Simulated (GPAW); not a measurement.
Computed results, one entry a study.

## GaP: optical spectrum from first principles

Symmetry: F-43m, No. 216, cubic system. Conventional cell: a = 5.451 Å, b = 5.451 Å, c = 5.451 Å, α = 90.00°, β = 90.00°, γ = 90.00°. Nearest to Ga lie 4 P at 2.36 Å. Nearest to P lie 4 Ga at 2.36 Å. Farther neighbours are not listed.

```yaml
method: DFT, RPBE, plane-wave PAW (GPAW data sets), scalar-relativistic, RPA, optical limit (and 2 further levels or steps)
program: GPAW 26.7.0
settings_of_one_run: response mesh 16×16×16, line width 0.1 eV, local field cutoff 50 eV, cutoff 500 eV, RPA kernel
cost: 3 runs, 39 s in all on 1 thread of Arm Neoverse V2, shared host (the runs of this entry)
notes: Excitons and phonon-assisted transitions are missing; RPBE gaps are as a rule too small, which pulls the onset down and ε∞ up. Distinct maxima of Im ε, read by a parabola through the highest points, lie at 4.57 eV (27), 4.96 eV (22) and 5.97 eV (11).
electronic_dielectric_constant_eps_infinity_mean_over_x_y_and_z_by_symmetry_where_fewer_were_run_rpa: 9.23
main_peak_of_im_epsilon_first_axis: 4.57 eV
```

At this level (RPBE, RPA) GaP has ε∞ = 9.23 and n = 3.09 at 1550 nm, and Im ε peaks at 4.6 eV. On the mesh the gap is 1.71 eV and the least direct gap 2.02 eV, so on this mesh the band edges lie at different points.

[Machine, clock and banner lines and Python warnings are left out of the logs.]

[Logs are printed without paths, hosts, clocks, repeated set-up lines and the standing remarks that a program may print on its own settings, such as how far it seeks lower states.]

[Hosts, paths, dates, database ids (printed as entryN), source tags and the programs' standing remarks are cut or masked in the printed files.]
